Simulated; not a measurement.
# The substitutional impurity Zn_Al in AlN (P6_3mc) at charge +1

Aim: the structure, spin and electronic states of Zn_Al in AlN (P6_3mc) with charge +1. The model is a cell of 72 host atoms with 1 Al taken out and 1 Zn put in.

Program: an electronic-structure code. Level of theory: plane-wave PAW DFT, r2SCAN; relaxation and single points of a defect supercell at fixed charge in a uniform background. Results are calculated unless marked as measured.

## (1) Set-up

The cell holds 72 atoms: 35 Al, 36 N and 1 Zn. Cell: a = 9.320 Å, b = 9.320 Å, c = 9.956 Å, α = 90.0°, β = 90.0°, γ = 120.0°. It derives from AlN (space group P6_3mc). Nearest the centre at fractional (0.444, 0.556, 0.500): Zn34 at 0.00 Å, N11 at 1.89 Å, N43 at 1.89 Å, N35 at 1.89 Å, N40 at 1.90 Å, Al9 at 3.07 Å, Al13 at 3.07 Å, Al41 at 3.07 Å. The cell carries charge +1.

Coordinates:

```xyz
72
Lattice="9.3196 0.0000 0.0000 -4.6598 8.0710 0.0000 0.0000 0.0000 9.9565" Properties=species:S:1:pos:R:3 pbc="T T T"
Al    1.5533    0.8968    2.4852
Al    0.0000    1.7936    4.9743
N     1.5533    0.8968    4.3848
N     0.0000    1.7936    1.8957
Al    1.5533    0.8968    7.4634
Al    0.0000    1.7936    9.9525
N     1.5533    0.8968    9.3631
N     0.0000    1.7936    6.8739
Al    0.0000    3.5871    2.4852
Al   -1.5533    4.4839    4.9743
N     0.0000    3.5871    4.3848
N    -1.5533    4.4839    1.8957
Al    0.0000    3.5871    7.4634
Al   -1.5533    4.4839    9.9525
N     0.0000    3.5871    9.3631
N    -1.5533    4.4839    6.8739
Al   -1.5533    6.2774    2.4852
Al   -3.1065    7.1742    4.9743
N    -1.5533    6.2774    4.3848
N    -3.1065    7.1742    1.8957
Al   -1.5533    6.2774    7.4634
Al   -3.1065    7.1742    9.9525
N    -1.5533    6.2774    9.3631
N    -3.1065    7.1742    6.8739
Al    4.6598    0.8968    2.4852
Al    3.1065    1.7936    4.9743
N     4.6598    0.8968    4.3848
N     3.1065    1.7936    1.8957
Al    4.6598    0.8968    7.4634
Al    3.1065    1.7936    9.9525
N     4.6598    0.8968    9.3631
N     3.1065    1.7936    6.8739
Al    3.1065    3.5871    2.4852
Zn    1.5533    4.4839    4.9743
N     3.1065    3.5871    4.3848
N     1.5533    4.4839    1.8957
Al    3.1065    3.5871    7.4634
Al    1.5533    4.4839    9.9525
N     3.1065    3.5871    9.3631
N     1.5533    4.4839    6.8739
Al    1.5533    6.2774    2.4852
Al    0.0000    7.1742    4.9743
N     1.5533    6.2774    4.3848
N     0.0000    7.1742    1.8957
Al    1.5533    6.2774    7.4634
Al    0.0000    7.1742    9.9525
N     1.5533    6.2774    9.3631
N     0.0000    7.1742    6.8739
Al    7.7663    0.8968    2.4852
Al    6.2130    1.7936    4.9743
N     7.7663    0.8968    4.3848
N     6.2130    1.7936    1.8957
Al    7.7663    0.8968    7.4634
Al    6.2130    1.7936    9.9525
N     7.7663    0.8968    9.3631
N     6.2130    1.7936    6.8739
Al    6.2130    3.5871    2.4852
Al    4.6598    4.4839    4.9743
N     6.2130    3.5871    4.3848
N     4.6598    4.4839    1.8957
Al    6.2130    3.5871    7.4634
Al    4.6598    4.4839    9.9525
N     6.2130    3.5871    9.3631
N     4.6598    4.4839    6.8739
Al    4.6598    6.2774    2.4852
Al    3.1065    7.1742    4.9743
N     4.6598    6.2774    4.3848
N     3.1065    7.1742    1.8957
Al    4.6598    6.2774    7.4634
Al    3.1065    7.1742    9.9525
N     4.6598    6.2774    9.3631
N     3.1065    7.1742    6.8739
```

The host's dielectric constants go in as inputs: (4.49, 4.49, 4.72) for the electrons alone, (8.15, 8.15, 9.65) with the ions, computed on the host (DFPT, PBEsol, on the r2SCAN cell), and a cell off the functional's own equilibrium shifts the ionic part.

The cell's shortest repeat is 9.3 Å.

## (2) Relaxation, r2SCAN

Random displacements of about 0.05 Å break the site symmetry at the start, so that the relaxation can reach a distorted minimum if there is one. Forces are taken at one point at (¼, ¼, ¼). The cell holds 1 electron fewer than the neutral one, with a uniform background that keeps it neutral on the whole.

Input file qp1.relax/input.yaml:

```yaml
crystal:
  lattice:
    - [3.10652185, 3.0e-08, 0.0]
    - [-1.55326095, 2.69032682, 0.0]
    - [0.0, 0.0, 4.97823886]
  atoms:
    - { symbol: Al, position: [0.66666667, 0.33333333, 0.49920333] }
    - { symbol: Al, position: [0.33333333, 0.66666667, 0.99920333] }
    - { symbol: "N", position: [0.66666667, 0.33333333, 0.88079667] }
    - { symbol: "N", position: [0.33333333, 0.66666667, 0.38079667] }
  supercell: [3, 3, 2]
  defects: [{ substitution: { at: 33, symbol: Zn } }]
total_charge: 1
basis:
  ecutwfc: 500
  xc_grid: 2
hamiltonian:
  xc: r2scan
  pseudopotentials: { kind: paw, paw: { folder: soft_1 } }
kpoints:
  mp_grid: { grid: [1, 1, 1], shift: [0.25, 0.25, 0.25] }
scf:
  occupations: { method: fixed }
  max_iter: 100
output:
  forces: true
  charged_corrections: { epsilon: [4.49, 4.49, 4.72], static_epsilon: [8.15, 8.15, 9.65] }
relax:
  f_tol: 0.02
  max_steps: 80
  random_displacement: { amplitude: 0.05, seed: 8899 }
checkpoint:
  write: "../qp1.relax.run"
  compress: false
  write_wavefunctions: true
  write_every: 100000
```

Launch:

```
$ dft run input.yaml --threads 4 --pin off --max-ram 7536MiB --backend cpu --events-out ev --progress --plain --runs-dir out
```

Numbers of over 12 decimals in the logs are rounded to 6 here.

Log:

```text
[... repeated set-up lines and file paths are left out, and long positions are rounded to six places ...]
Engine: dft, aarch64-unknown-linux-gnu
Pseudopotentials: kind: paw
Pseudopotential: Al, paw, valence charge 3, recommended cutoff 500 eV (meta_gga), soft_1/Al.paw
Pseudopotential: N, paw, valence charge 5, recommended cutoff 500 eV (meta_gga), soft_1/N.paw
Pseudopotential: Zn, paw, valence charge 12, recommended cutoff 500 eV (meta_gga), soft_1/Zn.paw
Functional definition: r2SCAN
  parameter k0 = 0.174
  parameter k1 = 0.065
  parameter a1 = 4.9479
  exchange = r2scan_x(k0 = k0, k1 = k1, a1 = a1)
  correlation = r2scan_c
Crystal: 72 atoms, lattice volume = 748.907 Å³
Basis set: ecut = 500 eV, 18913 PW (Γ), exchange–correlation on 144×144×150 points (8 copies of the dense FFT grid, shifted against one another)
Bands: 220, of which v1, the nominal top of the filled ones, is band 148 counted from 1 (147 counted from 0)
Symmetry: 1 space group operations
k-points: 1
Non-local potential: Al, projectors of the file, l = 0: 2, l = 1: 2, l = 2: 1
Non-local potential: N, projectors of the file, l = 0: 2, l = 1: 2, l = 2: 1
Non-local potential: Zn, projectors of the file, l = 0: 2, l = 1: 2, l = 2: 3, l = 3: 1
PAW form: soft (Blöchl's): semilocal exchange-correlation on the pseudo side does not see the compensation charge
PAW frozen core: Al, regenerated for the run's functional (the file was generated under x = pbe(κ = 0.804, μ = 0.219515), c = pbe(β = 0.066725))
PAW frozen core: N, regenerated for the run's functional (the file was generated under x = pbe(κ = 0.804, μ = 0.219515), c = pbe(β = 0.066725))
PAW frozen core: Zn, regenerated for the run's functional (the file was generated under x = pbe(κ = 0.804, μ = 0.219515), c = pbe(β = 0.066725))
PAW one-centre angular grid: Al, 302 points (default); XC on 160 Gauss nodes
PAW one-centre angular grid: N, 302 points (default); XC on 160 Gauss nodes
PAW one-centre angular grid: Zn, 590 points (default); XC on 160 Gauss nodes
Initial density: superposition of atomic densities (chi_scale 0.1, normalization cell, long waves kept (reshape's long-wave potential 0.28 eV rms))
Initial wavefunctions: pseudopotential atomic-orbital guess
Functional: x = r2scan, c = r2scan; τ floored in thin density (d = 2e-4 eV/Å³)
SCF iter   1: F=—  HF=-36249.479979 eV  |F-HF|=—  |Δ(HF+E_count)|=         —  Δρ=1.37e-1  dr2=1.73e2  dr2_τ=1.89e1  ethr=3.10e-3  ⟨swp⟩=5.0  Hψ=708  notcnv=0  defer=69
preconditioner: auto → Resta (q_TF=auto, 2.337 Å⁻¹)  ε∞=3.3  [insulator: Δε(μ)=0.075 eV  Ē_g=15.292 eV  n_scr=162 (ndim 8)  ℏωp=23.3 eV  f_vac=0.000  ε∞_Penn≈3.3]
SCF iter   2: F=—  HF=-36208.029083 eV  |F-HF|=—  |Δ(HF+E_count)|=    4.15e1  Δρ=5.17e-2  dr2=1.68e1  dr2_τ=3.80e0  ethr=3.10e-3  ⟨swp⟩=4.0  Hψ=387  notcnv=0  defer=68
SCF iter   3: F=—  HF=-36212.224382 eV  |F-HF|=—  |Δ(HF+E_count)|=    4.20e0  Δρ=3.70e-2  dr2=1.06e1  dr2_τ=7.47e-1  ethr=3.10e-3  ⟨swp⟩=3.0  Hψ=382  notcnv=0  defer=68
SCF iter   4: F=—  HF=-36211.557637 eV  |F-HF|=—  |Δ(HF+E_count)|=   6.67e-1  Δρ=2.56e-2  dr2=5.55e0  dr2_τ=2.03e-1  ethr=3.10e-3  ⟨swp⟩=2.0  Hψ=342  notcnv=0  defer=68
SCF iter   5: F=—  HF=-36212.601710 eV  |F-HF|=—  |Δ(HF+E_count)|=    1.04e0  Δρ=2.76e-2  dr2=8.70e0  dr2_τ=5.91e-1  ethr=1.88e-3  ⟨swp⟩=3.0  Hψ=381  notcnv=0  defer=68
SCF iter   6: F=—  HF=-36211.500860 eV  |F-HF|=—  |Δ(HF+E_count)|=    1.10e0  Δρ=1.14e-2  dr2=1.29e0  dr2_τ=3.02e-2  ethr=1.88e-3  ⟨swp⟩=3.0  Hψ=232  notcnv=0  defer=69
SCF iter   7: F=—  HF=-36211.349858 eV  |F-HF|=—  |Δ(HF+E_count)|=   1.51e-1  Δρ=7.28e-3  dr2=4.79e-1  dr2_τ=1.22e-2  ethr=4.36e-4  ⟨swp⟩=3.0  Hψ=155  notcnv=0  defer=70
SCF iter   8: F=—  HF=-36211.294856 eV  |F-HF|=—  |Δ(HF+E_count)|=   5.50e-2  Δρ=3.54e-3  dr2=1.04e-1  dr2_τ=4.98e-3  ethr=1.62e-4  ⟨swp⟩=3.0  Hψ=156  notcnv=0  defer=70
SCF iter   9: F=—  HF=-36211.306610 eV  |F-HF|=—  |Δ(HF+E_count)|=   1.18e-2  Δρ=1.01e-2  dr2=9.69e-1  dr2_τ=2.78e-2  ethr=3.52e-5  ⟨swp⟩=2.0  Hψ=230  notcnv=0  defer=70  recentre
SCF iter  10: F=—  HF=-36211.299517 eV  |F-HF|=—  |Δ(HF+E_count)|=   7.09e-3  Δρ=4.72e-3  dr2=2.08e-1  dr2_τ=6.84e-3  ethr=3.52e-5  ⟨swp⟩=3.0  Hψ=157  notcnv=0  defer=70
SCF iter  11: F=—  HF=-36211.288505 eV  |F-HF|=—  |Δ(HF+E_count)|=   1.10e-2  Δρ=1.89e-3  dr2=3.64e-2  dr2_τ=1.16e-3  ethr=3.52e-5  ⟨swp⟩=2.0  Hψ=153  notcnv=0  defer=70
SCF iter  12: F=—  HF=-36211.287609 eV  |F-HF|=—  |Δ(HF+E_count)|=   8.96e-4  Δρ=1.65e-3  dr2=2.24e-2  dr2_τ=9.17e-4  ethr=1.23e-5  ⟨swp⟩=2.0  Hψ=154  notcnv=0  defer=70
SCF iter  13: F=—  HF=-36211.287556 eV  |F-HF|=—  |Δ(HF+E_count)|=   5.40e-5  Δρ=1.54e-3  dr2=2.30e-2  dr2_τ=3.78e-4  ethr=7.55e-6  ⟨swp⟩=1.0  Hψ=152  notcnv=0  defer=68
SCF iter  14: F=—  HF=-36211.286951 eV  |F-HF|=—  |Δ(HF+E_count)|=   6.05e-4  Δρ=9.58e-4  dr2=8.47e-3  dr2_τ=4.42e-4  ethr=7.55e-6  ⟨swp⟩=1.0  Hψ=152  notcnv=0  defer=68
SCF iter  15: F=—  HF=-36211.286398 eV  |F-HF|=—  |Δ(HF+E_count)|=   5.53e-4  Δρ=8.34e-4  dr2=6.81e-3  dr2_τ=4.37e-4  ethr=2.86e-6  ⟨swp⟩=1.0  Hψ=220  notcnv=0  defer=68
SCF iter  16: F=—  HF=-36211.286328 eV  |F-HF|=—  |Δ(HF+E_count)|=   6.98e-5  Δρ=5.94e-4  dr2=3.39e-3  dr2_τ=1.66e-5  ethr=2.30e-6  ⟨swp⟩=1.0  Hψ=152  notcnv=0  defer=68
SCF iter  17: F=—  HF=-36211.286282 eV  |F-HF|=—  |Δ(HF+E_count)|=   4.66e-5  Δρ=1.86e-4  dr2=3.20e-4  dr2_τ=1.57e-6  ethr=1.14e-6  ⟨swp⟩=1.0  Hψ=152  notcnv=0  defer=68
SCF iter  18: F=-36211.286277 eV  HF=-36211.286278 eV  |F-HF|=6.38e-7  |Δ(HF+E_count)|=   3.67e-6  Δρ=1.40e-5  dr2=1.22e-6  dr2_τ=2.82e-7  ethr=3.38e-9  ⟨swp⟩=3.0  Hψ=636  notcnv=0
SCF 1 converged in 18 iterations: F = -36211.286277 eV  dr2 = 1.22e-6
  greatest PAW one-centre occupation: 0.987 electrons in one spin orbital (limit 2), on the Zn atom at site 33 (counted from 0), in its partial waves of l = 2
relax step   1: F+E_penalty+E_count = -36211.28627735 eV  Δ(F+E_penalty+E_count) = +0.000e0 eV  max|allowed force component| = 2.592e0 eV/Å  Δτ_max = 0.0000 Å  (18 SCF iters, dr2 threshold 1.00e-5 eV, accepted)
[... the SCF cycles and remarks between the steps are left out from here to the last step ...]
relax step   2: F+E_penalty+E_count = -36212.93780358 eV  Δ(F+E_penalty+E_count) = -1.652e0 eV  max|allowed force component| = 1.314e0 eV/Å  Δτ_max = 0.0675 Å  (20 SCF iters, dr2 threshold 1.00e-4 eV, accepted)
relax step   3: F+E_penalty+E_count = -36213.44807581 eV  Δ(F+E_penalty+E_count) = -5.103e-1 eV  max|allowed force component| = 1.168e0 eV/Å  Δτ_max = 0.2000 Å  (13 SCF iters, dr2 threshold 1.00e-4 eV, accepted)
relax step   4: F+E_penalty+E_count = -36213.61016080 eV  Δ(F+E_penalty+E_count) = -1.621e-1 eV  max|allowed force component| = 2.147e-1 eV/Å  Δτ_max = 0.1428 Å  (16 SCF iters, dr2 threshold 1.00e-4 eV, accepted)
relax step   5: F+E_penalty+E_count = -36213.62325846 eV  Δ(F+E_penalty+E_count) = -1.310e-2 eV  max|allowed force component| = 4.704e-2 eV/Å  Δτ_max = 0.0285 Å  (12 SCF iters, dr2 threshold 2.88e-6 eV, accepted)
relax step   6: F+E_penalty+E_count = -36213.61697691 eV  Δ(F+E_penalty+E_count) = +6.282e-3 eV  max|allowed force component| = 2.762e-1 eV/Å  Δτ_max = 0.0249 Å  (14 SCF iters, rejected (line search))
relax step   7: F+E_penalty+E_count = -36213.62550701 eV  Δ(F+E_penalty+E_count) = -2.249e-3 eV  max|allowed force component| = 2.521e-2 eV/Å  Δτ_max = 0.0083 Å  (13 SCF iters, accepted)
SCF iter   1: F=—  HF=-36213.627669 eV  |F-HF|=—  |Δ(HF+E_count)|=         —  Δρ=2.20e-3  dr2=4.56e-2  dr2_τ=2.75e-3  ethr=4.48e-5  ⟨swp⟩=4.0  Hψ=281  notcnv=0  defer=70
SCF iter   2: F=—  HF=-36213.654070 eV  |F-HF|=—  |Δ(HF+E_count)|=   2.64e-2  Δρ=5.96e-3  dr2=3.61e-1  dr2_τ=1.94e-2  ethr=1.54e-5  ⟨swp⟩=2.0  Hψ=266  notcnv=0  defer=70  recentre
SCF iter   3: F=—  HF=-36213.626855 eV  |F-HF|=—  |Δ(HF+E_count)|=   2.72e-2  Δρ=1.02e-3  dr2=1.18e-2  dr2_τ=5.85e-4  ethr=1.54e-5  ⟨swp⟩=2.0  Hψ=263  notcnv=0  defer=70
SCF iter   4: F=—  HF=-36213.626390 eV  |F-HF|=—  |Δ(HF+E_count)|=   4.65e-4  Δρ=3.30e-4  dr2=1.18e-3  dr2_τ=2.73e-5  ethr=3.97e-6  ⟨swp⟩=1.0  Hψ=152  notcnv=0  defer=69
SCF iter   5: F=—  HF=-36213.626395 eV  |F-HF|=—  |Δ(HF+E_count)|=   4.51e-6  Δρ=4.53e-4  dr2=2.35e-3  dr2_τ=8.28e-5  ethr=3.99e-7  ⟨swp⟩=1.0  Hψ=152  notcnv=0  defer=68
SCF iter   6: F=—  HF=-36213.626340 eV  |F-HF|=—  |Δ(HF+E_count)|=   5.49e-5  Δρ=2.69e-4  dr2=7.54e-4  dr2_τ=3.26e-5  ethr=3.99e-7  ⟨swp⟩=2.0  Hψ=153  notcnv=0  defer=68
SCF iter   7: F=—  HF=-36213.626323 eV  |F-HF|=—  |Δ(HF+E_count)|=   1.63e-5  Δρ=4.30e-5  dr2=1.13e-5  dr2_τ=3.45e-6  ethr=2.55e-7  ⟨swp⟩=1.0  Hψ=152  notcnv=0  defer=68
SCF iter   8: F=—  HF=-36213.625787 eV  |F-HF|=—  |Δ(HF+E_count)|=   5.36e-4  Δρ=3.22e-5  dr2=7.77e-6  dr2_τ=2.87e-7  ethr=3.83e-9  ⟨swp⟩=2.0  Hψ=331  notcnv=0  defer=67
SCF iter   9: F=—  HF=-36213.625787 eV  |F-HF|=—  |Δ(HF+E_count)|=   3.42e-8  Δρ=1.02e-5  dr2=7.63e-7  dr2_τ=1.47e-8  ethr=2.62e-9  ⟨swp⟩=1.0  Hψ=152  notcnv=0  defer=67
SCF iter  10: F=-36213.625787 eV  HF=-36213.625787 eV  |F-HF|=2.93e-8  |Δ(HF+E_count)|=   3.27e-8  Δρ=2.95e-6  dr2=5.23e-8  dr2_τ=5.65e-9  ethr=3.38e-11  ⟨swp⟩=3.0  Hψ=745  notcnv=0
SCF 8 converged in 10 iterations: F = -36213.625787 eV  dr2 = 5.23e-8
relax step   8: F+E_penalty+E_count = -36213.62578712 eV  Δ(F+E_penalty+E_count) = -2.801e-4 eV  max|allowed force component| = 1.216e-2 eV/Å  Δτ_max = 0.0035 Å  (10 SCF iters, accepted)
NSCF: frozen V_eff on 1 k-points
the band table was solved once a step of the walk had ended and its energy, with any forces and stress, was formed, with the checks that follow a solve (1188 applications of the Hamiltonian). They found nothing against the state; [...]
iter 1 solved again at ethr=1.80e-11 eV; its pass at ethr=3.10e-3 eV (dr2=5.33e-8 eV) is discarded
SCF iter   1: F=—  HF=-36213.625787 eV  |F-HF|=—  |Δ(HF+E_count)|=         —  Δρ=2.96e-6  dr2=5.24e-8  dr2_τ=5.65e-9  ethr=1.80e-11  ⟨swp⟩=1.0  Hψ=610  notcnv=0
SCF iter   2: F=—  HF=-36213.625787 eV  |F-HF|=—  |Δ(HF+E_count)|=   5.77e-9  Δρ=4.65e-6  dr2=2.05e-7  dr2_τ=9.61e-9  ethr=1.77e-11  ⟨swp⟩=4.0  Hψ=516  notcnv=0  recentre
SCF iter   3: F=—  HF=-36213.625787 eV  |F-HF|=—  |Δ(HF+E_count)|=   1.07e-8  Δρ=8.12e-6  dr2=7.02e-7  dr2_τ=2.88e-8  ethr=1.77e-11  ⟨swp⟩=2.0  Hψ=264  notcnv=0
SCF iter   4: F=-36213.625787 eV  HF=-36213.625787 eV  |F-HF|=1.79e-8  |Δ(HF+E_count)|=   1.67e-8  Δρ=1.66e-6  dr2=2.64e-8  dr2_τ=1.49e-9  ethr=1.77e-11  ⟨swp⟩=2.0  Hψ=518  notcnv=0
SCF 9 converged in 4 iterations: F = -36213.625787 eV  dr2 = 2.64e-8
NSCF: frozen V_eff on 1 k-points
the band table was solved once a step of the walk had ended and its energy, with any forces and stress, was formed, with the checks that follow a solve (801 applications of the Hamiltonian). They found nothing against the state; [...]
SCF converged after 4 iterations
Free energy (F): -36213.625787 eV
Harris-Foulkes:  -36213.625787 eV  (|F-HF|=1.79e-8)
Internal energy: -36213.625787 eV  (E = F + TS)
E sigma→0 (E₀):  -36213.625787 eV
Fermi energy:    6.835583 eV
--- Per-component energies (eV) ---
  E_band       = 425.530483
  E_kinetic    = 5779.464532
  E_local      = -10044.111337  (includes V_loc(G=0)·N_el)
  E_nonlocal   = 2386.336576
  E_hartree    = 3817.987995
  E_xc         = -3488.734758
  E_vxc        = -4246.413172  (∫ρ·V_xc dr)
  E_paw        = -23216.575486  (= ΣΔE_a)
  E_vpaw       = -1312.849206  (= ΣTr[D̂ρ^β])
  E_aug_tail   = 0.000498  (compensation charges beyond the density's cutoff)
  E_vtau       = 227.126063  (kinetic-family band-sum trace: ∫τ·v_τ [+ j·A + Jᵃ·Aᵃ] dr)
  E_ewald      = -11444.643074
  E_core_change = -3.350733  (= ΣΔE_core)
  E_smearing   = -0.000000  (= −TS)
  E_closure    = 0.000000  (closes the sum)
  E_deformation_potential = 17.222695  (in the stress; not in F)
  Σ components = -36213.625787   (vs F -36213.625787, Δ=0.00e0)
--- Forces (eV/Å), atoms counted from 1 ---
  atom   1  Al    -0.00096450     0.00007154     0.00346818
  atom   2  Al     0.00232971    -0.00513413     0.01085787
  [... 6 atoms left out ...]
  atom   9  Al    -0.00181625    -0.00423227     0.00007646
  [... 1 atom left out ...]
  atom  11  N      0.00050652    -0.00383756    -0.01042473
  [... 1 atom left out ...]
  atom  13  Al    -0.00105715    -0.00138945     0.00905337
  [... 20 atoms left out ...]
  atom  34  Zn     0.00916182     0.00588757    -0.00112515
  atom  35  N     -0.00613113    -0.00057844     0.00767386
  [... 1 atom left out ...]
  atom  37  Al    -0.00730855     0.00102507    -0.00815121
  [... 2 atoms left out ...]
  atom  40  N      0.00486931    -0.00799605     0.00063818
  atom  41  Al    -0.00025219     0.00485625    -0.00046208
  [... 1 atom left out ...]
  atom  43  N      0.00327268    -0.00865649     0.00221796
  [... 1 atom left out ...]
  atom  45  Al    -0.00410152     0.00171393    -0.00700272
  [... 27 atoms left out ...]
  max |Σ_I F_I| component: 1.37e-3 eV/Å
--- Charged-cell corrections in eV (Makov–Payne, q = +1.000 e, ε = [8.150, 8.150, 9.650]) ---
  F (periodic)     = -36213.625787  (uncorrected; the corrections below are reported, never added to it)
  E_corr1          = +0.262777  (monopole, q²α_M/2ε̄L, of the cell on which ε is isotropic)
  F Makov-Payne    = -36213.363010  (F + E_corr1; no measured alignment; for a localised charge, not one spread in a band: unchecked)
  no potential alignment in this run, which stands beside a crystal: run the host's input off dft write-host-input, and read the two finished runs by dft place-levels (neither reads a slab, a wire or a sheet, whose cell leaves a vacuum)
--- Band table (eV) ---
  k-point 0: bands = ["-8.7337", "-8.4165", "-8.4088", "-8.2839", [... 212 left out ...] "17.8136", "17.8216", "17.8933", "17.9129"]
--- Relaxed structure (8 steps of the walk, 7 accepted, 0 SCFs on fresh bases) ---
  F+E_penalty+E_count = -36213.62578712 eV   max|allowed force component| = 1.216e-2 eV/Å
  atoms:
    - { symbol: Al, position: [0.221633, 0.110920, 0.249385] }
    - { symbol: Al, position: [0.110148, 0.221625, 0.498745] }
    [... 6 atoms left out ...]
    - { symbol: Al, position: [0.220493, 0.443625, 0.249206] }
    [... 1 atom left out ...]
    - { symbol: N, position: [0.211750, 0.439723, 0.438634] }
    [... 1 atom left out ...]
    - { symbol: Al, position: [0.219102, 0.442807, 0.747661] }
    [... 20 atoms left out ...]
    - { symbol: Zn, position: [0.442814, 0.555396, 0.496259] }
    - { symbol: N, position: [0.561436, 0.438124, 0.439940] }
    [... 1 atom left out ...]
    - { symbol: Al, position: [0.558767, 0.442354, 0.749733] }
    [... 2 atoms left out ...]
    - { symbol: N, position: [0.447845, 0.556789, 0.702052] }
    - { symbol: Al, position: [0.554588, 0.777259, 0.248689] }
    [... 1 atom left out ...]
    - { symbol: N, position: [0.561191, 0.790527, 0.439651] }
    [... 1 atom left out ...]
    - { symbol: Al, position: [0.558947, 0.782753, 0.749501] }
    [... 27 atoms left out ...]
```

Run time: 2.9 min. Hardware: 4 threads of Arm Neoverse V1, shared host; peak memory 1.6 GiB.

Relaxation path:

| step | energy less that of the first step (eV) | largest force component (eV/Å) |
| --- | --- | --- |
| 1 | 0.0000 | 2.5916 |
| 2 | -1.6515 | 1.3137 |
| 3 | -2.1618 | 1.1683 |
| 4 | -2.3239 | 0.2147 |
| 5 | -2.3370 | 0.0470 |
| 6 | -2.3307 | 0.2762 |
| 7 | -2.3392 | 0.0252 |
| 8 | -2.3395 | 0.0122 |

Relaxation step 6 was tried and not accepted.

The atoms that moved most (Å, from the sites as typed, ahead of the random displacement):

| atom | dx | dy | dz | length |
| --- | --- | --- | --- | --- |
| N40 | 0.027 | 0.008 | 0.117 | 0.120 |
| N43 | -0.006 | 0.101 | -0.006 | 0.102 |
| N35 | 0.085 | -0.053 | -0.004 | 0.100 |
| N11 | -0.075 | -0.040 | -0.017 | 0.086 |
| Al37 | 0.040 | -0.018 | 0.002 | 0.044 |
| Al45 | 0.009 | 0.039 | 0.000 | 0.040 |
| Zn34 | -0.014 | -0.003 | -0.032 | 0.035 |
| Al13 | -0.021 | -0.015 | -0.018 | 0.031 |

The largest force component ends at 0.0122 eV/Å, within the tolerance of 0.02 eV/Å. The energy fell by 2.34 eV, counted from the randomly displaced start.

Neighbours of Zn34 at the end:

| atom | distance (Å) |
| --- | --- |
| N11 | 1.951 |
| N43 | 1.980 |
| N35 | 1.985 |
| N40 | 2.049 |
| Al9 | 3.045 |
| N36 | 3.046 |
| Al41 | 3.047 |
| Al33 | 3.054 |
| Al13 | 3.086 |
| Al10 | 3.103 |
| Al2 | 3.106 |

[end of part 1 of 2]

[Logs are printed without paths, hosts, clocks, repeated set-up lines and the standing remarks that a program may print on its own settings, such as how far it seeks lower states.]

[Hosts, paths, dates, database ids (printed as entryN), source tags and the programs' standing remarks are cut or masked in the printed files.]

[A defect's name tells the site on which it was built; relaxed atoms can leave that site.]

[For some hosts the program warned that the k-mesh of the response run may be too coarse for force constants and the static dielectric constant; such warnings are not shown here.]
